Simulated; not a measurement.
# KF (Carobbiite, Fm-3m): a volume series of phonon spectra, part 4 of 5

Wanted: mode Grüneisen parameters of KF (Carobbiite) and a free-energy fit over volumes.

Experimental results on record:
- volume expansion coefficient 104.4 1e-6/K and heat capacity C_P per formula unit 49 J/mol/K near room temperature (given in “High-Throughput Prediction of Finite-Temperature Properties using the Quasi-Harmonic Approximation”, 2016, arXiv:1603.06924)
- volume expansion coefficient 95.1 1e-6/K near room temperature (given in “Descriptors for thermal expansion in solids”, 2017, arXiv:1701.03966)

DFT LDA, scalar-relativistic, plane waves, PAW.

So far, highest frequency (cm⁻¹): step 6 (lattice dynamics at this volume, V/V0 1) 339.

### Step 10. Lattice dynamics at this volume, V/V0 0.985

Phonons at this volume give one point of F(V, T); meshes stay fixed along the series.

input.yaml

```yaml
crystal:
  lattice:
    - [0.0, 2.568099653, 2.568099653]
    - [2.568099653, 0.0, 2.568099653]
    - [2.568099653, 2.568099653, 0.0]
  atoms:
    - { symbol: K, position: [0.0, 0.0, 0.0] }
    - { symbol: F, position: [0.5, 0.5, 0.5] }
kpoints:
  mp_grid: { grid: [8, 8, 8] }
hamiltonian:
  xc: lda
scf:
  occupations: { method: fixed }
output:
  eigenvalues: true
phonons:
  method: dfpt
  dielectric: true
  rigid_motions: translations
  qmesh: [4, 4, 4]
  temperatures: { t_max: 1000, t_step: 50 }
  qpath:
    path:
      - [[0.0, 0.0, 0.0], [0.5, 0.0, 0.5], [0.625, 0.25, 0.625]]
      - [[0.375, 0.375, 0.75], [0.0, 0.0, 0.0], [0.5, 0.5, 0.5], [0.5, 0.25, 0.75], [0.5, 0.0, 0.5]]
    npoints: 10
```

On the command line:

```console
> dft run input.yaml --threads 4 --pin off --max-ram 16384MiB --backend cpu --events-out ev --progress --plain --runs-dir out
```

Numbers of over 12 decimals in the logs are rounded to 6 here.

The program printed:

```text
[...]
Crystal: 2 atoms, lattice volume = 33.874 Å³
Basis set: ecut = 420 eV, 645 PW (Γ), exchange–correlation on 50×50×50 points (8 copies of the dense FFT grid, shifted against one another)
Bands: 12, of which v1, the nominal top of the filled ones, is band 8 counted from 1 (7 counted from 0)
Symmetry: 48 space group operations
k-points: 59 of 512 (irreducible under 8 space group operations, time reversal used)
[...]
optical modes at Γ + LO–TO along q̂ = [0.0000, 1.0000, 0.0000]:
      ω (cm⁻¹)  modes    IR ((D/Å)²/amu)
        218.42      2             4.7915
        345.33      1             2.3958
  optical modes at Γ + LO–TO along q̂ = [0.0000, 0.0000, 1.0000]:
      ω (cm⁻¹)  modes    IR ((D/Å)²/amu)
        218.42      2             4.7915
        345.33      1             2.3958
--- Phonons (arbitrary-q DFPT): 8 irreducible q on the 4×4×4 mesh ---
[...]
interpolated dispersion: 63 rows × 6 modes
[...]
[key lines of the parts left out:]
SCF converged after 8 iterations
Free energy (F): -2292.777649 eV
Fermi energy:    1.898866 eV
```

The job ended after 38 s (4 threads of Arm Neoverse V2, shared host; peak memory 0.76 GiB).

LO-TO term included. The phonon branches at the labelled points (cm⁻¹):

| point | branch 1 | branch 2 | branch 3 | branch 4 | branch 5 | branch 6 |
| --- | --- | --- | --- | --- | --- | --- |
| Γ | 0 | 0 | 0 | 218 | 218 | 345 |
| halfway | 61 | 61 | 167 | 223 | 223 | 282 |
| X | 85 | 85 | 169 | 226 | 226 | 236 |
| halfway | 93 | 108 | 164 | 224 | 230 | 236 |
| U | 112 | 151 | 153 | 216 | 234 | 238 |
| jump to K | 112 | 151 | 153 | 216 | 234 | 238 |
| halfway | 78 | 116 | 154 | 202 | 226 | 302 |
| Γ | 0 | 0 | 0 | 218 | 218 | 345 |
| halfway | 89 | 89 | 130 | 212 | 212 | 324 |
| L | 134 | 134 | 200 | 200 | 214 | 280 |
| halfway | 130 | 139 | 182 | 209 | 223 | 257 |
| W | 134 | 134 | 156 | 221 | 232 | 232 |
| halfway | 102 | 122 | 160 | 226 | 228 | 235 |
| X | 85 | 85 | 169 | 226 | 226 | 236 |

The phonon branches as a text plot (rows in cm⁻¹):

```
    338 |***                        ********
    324 |   *                    ***        *
    309 |    **                 *            **
    295 |                                      *
    281 |      *               *                ****
    266 |                    **                     **
    252 |       *           *                         **
    237 |        ***********                            *********
    223 |*****************  **************          *************
    209 |                 ***   *****     ***************
    194 |        *          ****               *******
    180 |       * ***      *   *              *       **
    165 |      *     ****                               *     ***
    151 |                **     *            *           *****
    137 |    **            ****  *          *   **************
    122 |               *  **  **              *      **   *
    108 |   *          * **  **   **       * **             ***
     94 |             ***      * *          *                 ***
     79 |  *     *****          * **      **                    *
     65 |      **                *  *
     50 |    **                   ***    **
     36 | * *                       **   *
     22 | **                         *  *
      7 |*                            **
         Γ           X  U|K            Γ         L        W     X
```

No mode is imaginary beyond numerical noise at the solved wavevectors. The highest zone-centre mode (no LO–TO term) moved by +3.7 % for a volume change of -1.5 %.

### Step 11. Single point at a scaled cell, V/V0 1.03

Symmetry fixes every atom, so a single point at the scaled cell gives the energy and pressure of this member.

The cell differs from the one that the last finished run ended in (a 3.632 → 3.686 Å, b 3.632 → 3.686 Å, c 3.632 → 3.686 Å).

input.yaml, the sections that differ from step 10:

```yaml
crystal:
  lattice:
    - [0.0, 2.6066268846, 2.6066268846]
    - [2.6066268846, 0.0, 2.6066268846]
    - [2.6066268846, 2.6066268846, 0.0]
  atoms:
    - { symbol: K, position: [0.0, 0.0, 0.0] }
    - { symbol: F, position: [0.5, 0.5, 0.5] }
output:
  forces: true
  stress: true
  eigenvalues: true
# kpoints, hamiltonian, scf: as in step 10
# phonons: removed
```

The program printed:

```text
[...]
Crystal: 2 atoms, lattice volume = 35.421 Å³
Basis set: ecut = 420 eV, 701 PW (Γ)
Bands: 12, of which v1, the nominal top of the filled ones, is band 8 counted from 1 (7 counted from 0)
Symmetry: 48 space group operations
[...]
k-points: 29 of 512
[...]
--- Band table (eV; the first three rows and the last of 29) ---
  k-point 0: bands = [... 4 lower, -7.3023, 1.5460, 1.5460, 1.5460, 7.7472, 12.2697, 12.2697, 12.2697]
  k-point 1: bands = [... 4 lower, -7.3087, 1.3789, 1.4794, 1.4794, 8.2171, 11.9831, 12.4999, 12.4999]
  k-point 2: bands = [... 4 lower, -7.3238, 1.0287, 1.3236, 1.3236, 9.3589, 11.6193, 13.0770, 13.0770]
  k-point 28: bands = [... 4 lower, -7.4034, 1.0589, 1.4117, 1.4117, 11.2468, 11.2468, 13.0377, 15.3144]
[key lines of the parts left out:]
SCF converged after 6 iterations
Free energy (F): -2292.774880 eV
Fermi energy:    1.545995 eV
P = ⅓ Tr σ = -1.2004 GPa (-12.004 kbar)
```

The job ended after 0.38 s (4 threads; peak memory 0.25 GiB).

The run ends at a pressure of -1.20 GPa.

### Step 12. Phonons, V/V0 1.03

Phonons at this volume give one point of F(V, T); meshes stay fixed along the series.

input.yaml, the sections that differ from step 11:

```yaml
output:
  eigenvalues: true
phonons:
  method: dfpt
  dielectric: true
  rigid_motions: translations
  qmesh: [4, 4, 4]
  temperatures: { t_max: 1000, t_step: 50 }
  qpath:
    path:
      - [[0.0, 0.0, 0.0], [0.5, 0.0, 0.5], [0.625, 0.25, 0.625]]
      - [[0.375, 0.375, 0.75], [0.0, 0.0, 0.0], [0.5, 0.5, 0.5], [0.5, 0.25, 0.75], [0.5, 0.0, 0.5]]
    npoints: 10
# crystal, kpoints, hamiltonian, scf: as in step 11
```

The program printed:

```text
[...]
Crystal: 2 atoms, lattice volume = 35.421 Å³
Basis set: ecut = 420 eV, 701 PW (Γ), exchange–correlation on 50×50×50 points (8 copies of the dense FFT grid, shifted against one another)
Bands: 12, of which v1, the nominal top of the filled ones, is band 8 counted from 1 (7 counted from 0)
Symmetry: 48 space group operations
k-points: 59 of 512 (irreducible under 8 space group operations, time reversal used)
[...]
optical modes at Γ + LO–TO along q̂ = [0.0000, 1.0000, 0.0000]:
      ω (cm⁻¹)  modes    IR ((D/Å)²/amu)
        195.47      2             4.7338
        326.90      1             2.3669
  optical modes at Γ + LO–TO along q̂ = [0.0000, 0.0000, 1.0000]:
      ω (cm⁻¹)  modes    IR ((D/Å)²/amu)
        195.47      2             4.7338
        326.90      1             2.3669
--- Phonons (arbitrary-q DFPT): 8 irreducible q on the 4×4×4 mesh ---
[...]
interpolated dispersion: 63 rows × 6 modes
[...]
[key lines of the parts left out:]
SCF converged after 8 iterations
Free energy (F): -2292.774879 eV
Fermi energy:    1.546147 eV
```

Run time: 42 s. Hardware: 4 threads; peak memory 0.77 GiB.

LO-TO term included. The phonon branches at the labelled points (cm⁻¹):

| point | branch 1 | branch 2 | branch 3 | branch 4 | branch 5 | branch 6 |
| --- | --- | --- | --- | --- | --- | --- |
| Γ | 0 | 0 | 0 | 196 | 196 | 327 |
| halfway | 65 | 65 | 149 | 199 | 199 | 270 |
| X | 90 | 90 | 171 | 201 | 201 | 212 |
| halfway | 96 | 110 | 167 | 199 | 206 | 211 |
| U | 109 | 148 | 154 | 193 | 209 | 216 |
| jump to K | 109 | 148 | 154 | 193 | 209 | 216 |
| halfway | 81 | 104 | 142 | 182 | 202 | 287 |
| Γ | 0 | 0 | 0 | 196 | 196 | 327 |
| halfway | 81 | 81 | 122 | 190 | 190 | 306 |
| L | 120 | 120 | 181 | 181 | 202 | 265 |
| halfway | 121 | 133 | 175 | 188 | 200 | 240 |
| W | 138 | 138 | 143 | 203 | 207 | 207 |
| halfway | 107 | 118 | 162 | 203 | 203 | 210 |
| X | 90 | 90 | 171 | 201 | 201 | 212 |

The phonon branches as a text plot (rows in cm⁻¹):

```
    320 |***                        ********
    306 |   *                    ***        *
    293 |    **                 *            **
    279 |                                      *
    266 |      *               *                ****
    252 |       *            **                     **
    238 |                   *                         **
    225 |        *         *                            *
    211 |         ***********                            ********
    198 |******************  ***************    *****************
    184 |        ***       *********        ************
    170 |       *   ****   ****               *       **      ***
    157 |               ***    *                        *   **
    143 |      *         ***    *            *          ****
    129 |    **         *   *                      ******* ***
    116 |              *  ****** *          *  ********     ***
    102 |   *          ***     **          *  *               **
     89 |         *****          ***         *                 **
     75 |       **              *         * *
     61 |  * ***                 ****      *
     48 |   *                     ***    **
     34 | **                        **   *
     20 | *                          *  *
      7 |*                            **
         Γ           X  U|K            Γ         L        W     X
```

No mode is imaginary beyond numerical noise at the solved wavevectors. The highest zone-centre mode (no LO–TO term) moved by -7.2 % for a volume change of +3.0 %.

### Step 13. Single point at a scaled cell, V/V0 0.97

Symmetry fixes every atom, so a single point at the scaled cell gives the energy and pressure of this member.

The cell differs from the one that the last finished run ended in (a 3.686 → 3.613 Å, b 3.686 → 3.613 Å, c 3.686 → 3.613 Å).

input.yaml, the sections that differ from step 12:

```yaml
crystal:
  lattice:
    - [0.0, 2.5549968758, 2.5549968758]
    - [2.5549968758, 0.0, 2.5549968758]
    - [2.5549968758, 2.5549968758, 0.0]
  atoms:
    - { symbol: K, position: [0.0, 0.0, 0.0] }
    - { symbol: F, position: [0.5, 0.5, 0.5] }
output:
  forces: true
  stress: true
  eigenvalues: true
# kpoints, hamiltonian, scf: as in step 12
# phonons: removed
```

The program printed:

```text
[...]
Crystal: 2 atoms, lattice volume = 33.358 Å³
Basis set: ecut = 420 eV, 645 PW (Γ)
Bands: 12, of which v1, the nominal top of the filled ones, is band 8 counted from 1 (7 counted from 0)
Symmetry: 48 space group operations
[...]
k-points: 29 of 512
[...]
--- Band table (eV; the first three rows and the last of 29) ---
  k-point 0: bands = [... 4 lower, -6.6256, 2.0245, 2.0245, 2.0245, 8.5723, 12.8954, 12.8954, 12.8954]
  k-point 1: bands = [... 4 lower, -6.6324, 1.8428, 1.9478, 1.9478, 9.0661, 12.6065, 13.1406, 13.1406]
  k-point 2: bands = [... 4 lower, -6.6484, 1.4637, 1.7673, 1.7673, 10.2443, 12.2743, 13.7597, 13.7597]
  k-point 28: bands = [... 4 lower, -6.7325, 1.4800, 1.9273, 1.9273, 11.9171, 11.9171, 13.8697, 16.2327]
[key lines of the parts left out:]
SCF converged after 6 iterations
Free energy (F): -2292.774274 eV
Fermi energy:    2.024499 eV
P = ⅓ Tr σ = 1.4361 GPa (14.361 kbar)
```

Elapsed: 0.31 s, on 4 threads; peak memory 0.25 GiB; 0.76 s of CPU time.

The run ends at a pressure of 1.44 GPa.

### Step 14. Lattice dynamics at this volume, V/V0 0.97

The same q-mesh and k-mesh are kept at every volume, so that much of their error can cancel in the differences.

input.yaml, the sections that differ from step 13:

```yaml
output:
  eigenvalues: true
phonons:
  method: dfpt
  dielectric: true
  rigid_motions: translations
  qmesh: [4, 4, 4]
  temperatures: { t_max: 1000, t_step: 50 }
  qpath:
    path:
      - [[0.0, 0.0, 0.0], [0.5, 0.0, 0.5], [0.625, 0.25, 0.625]]
      - [[0.375, 0.375, 0.75], [0.0, 0.0, 0.0], [0.5, 0.5, 0.5], [0.5, 0.25, 0.75], [0.5, 0.0, 0.5]]
    npoints: 10
# crystal, kpoints, hamiltonian, scf: as in step 13
```

The program printed:

```text
[...]
Crystal: 2 atoms, lattice volume = 33.358 Å³
Basis set: ecut = 420 eV, 645 PW (Γ), exchange–correlation on 50×50×50 points (8 copies of the dense FFT grid, shifted against one another)
Bands: 12, of which v1, the nominal top of the filled ones, is band 8 counted from 1 (7 counted from 0)
Symmetry: 48 space group operations
k-points: 59 of 512 (irreducible under 8 space group operations, time reversal used)
[...]
optical modes at Γ + LO–TO along q̂ = [0.0000, 1.0000, 0.0000]:
      ω (cm⁻¹)  modes    IR ((D/Å)²/amu)
        226.41      2             4.8136
        351.92      1             2.4068
  optical modes at Γ + LO–TO along q̂ = [0.0000, 0.0000, 1.0000]:
      ω (cm⁻¹)  modes    IR ((D/Å)²/amu)
        226.41      2             4.8136
        351.92      1             2.4068
--- Phonons (arbitrary-q DFPT): 8 irreducible q on the 4×4×4 mesh ---
[...]
interpolated dispersion: 63 rows × 6 modes
[...]
[key lines of the parts left out:]
SCF converged after 8 iterations
Free energy (F): -2292.774273 eV
Fermi energy:    2.024653 eV
```

Elapsed: 38 s, on 4 threads; peak memory 0.73 GiB.

No mode is imaginary beyond numerical noise at the solved wavevectors. The highest zone-centre mode (no LO–TO term) moved by +7.5 % for a volume change of -3.0 %.

### Step 15. Single point at a scaled cell, V/V0 1.05

Symmetry fixes every atom, so a single point at the scaled cell gives the energy and pressure of this member.

The cell differs from the one that the last finished run ended in (a 3.613 → 3.710 Å, b 3.613 → 3.710 Å, c 3.613 → 3.710 Å).

input.yaml, the sections that differ from step 14:

```yaml
crystal:
  lattice:
    - [0.0, 2.6233902192, 2.6233902192]
    - [2.6233902192, 0.0, 2.6233902192]
    - [2.6233902192, 2.6233902192, 0.0]
  atoms:
    - { symbol: K, position: [0.0, 0.0, 0.0] }
    - { symbol: F, position: [0.5, 0.5, 0.5] }
output:
  forces: true
  stress: true
  eigenvalues: true
# kpoints, hamiltonian, scf: as in step 14
# phonons: removed
```

The program printed:

```text
[...]
Crystal: 2 atoms, lattice volume = 36.109 Å³
Basis set: ecut = 420 eV, 725 PW (Γ)
Bands: 12, of which v1, the nominal top of the filled ones, is band 8 counted from 1 (7 counted from 0)
Symmetry: 48 space group operations
[...]
k-points: 29 of 512
[...]
--- Band table (eV; the first three rows and the last of 29) ---
  k-point 0: bands = [... 4 lower, -7.5122, 1.4004, 1.4004, 1.4004, 7.4965, 12.0754, 12.0754, 12.0754]
  k-point 1: bands = [... 4 lower, -7.5184, 1.2384, 1.3373, 1.3373, 7.9589, 11.7897, 12.3011, 12.3011]
  k-point 2: bands = [... 4 lower, -7.5333, 0.8971, 1.1885, 1.1885, 9.0881, 11.4174, 12.8653, 12.8653]
  k-point 28: bands = [... 4 lower, -7.6110, 0.9311, 1.2573, 1.2573, 11.0391, 11.0391, 12.7809, 15.0271]
[key lines of the parts left out:]
SCF converged after 6 iterations
Free energy (F): -2292.768137 eV
Fermi energy:    1.400373 eV
P = ⅓ Tr σ = -1.8881 GPa (-18.881 kbar)
```

Elapsed: 0.33 s, on 4 threads; peak memory 0.26 GiB.

The run ends at a pressure of -1.89 GPa.

[end of part 4 of 5]

[Logs are printed without paths, hosts, clocks, repeated set-up lines and the standing remarks that a program may print on its own settings, such as how far it seeks lower states.]

[Hosts, paths, dates, database ids (printed as entryN), source tags and the programs' standing remarks are cut or masked in the printed files.]

[A step with changed settings may run another functional than the one named; its input shows which.]

[Of the runs on displaced cells, only some may be shown.]
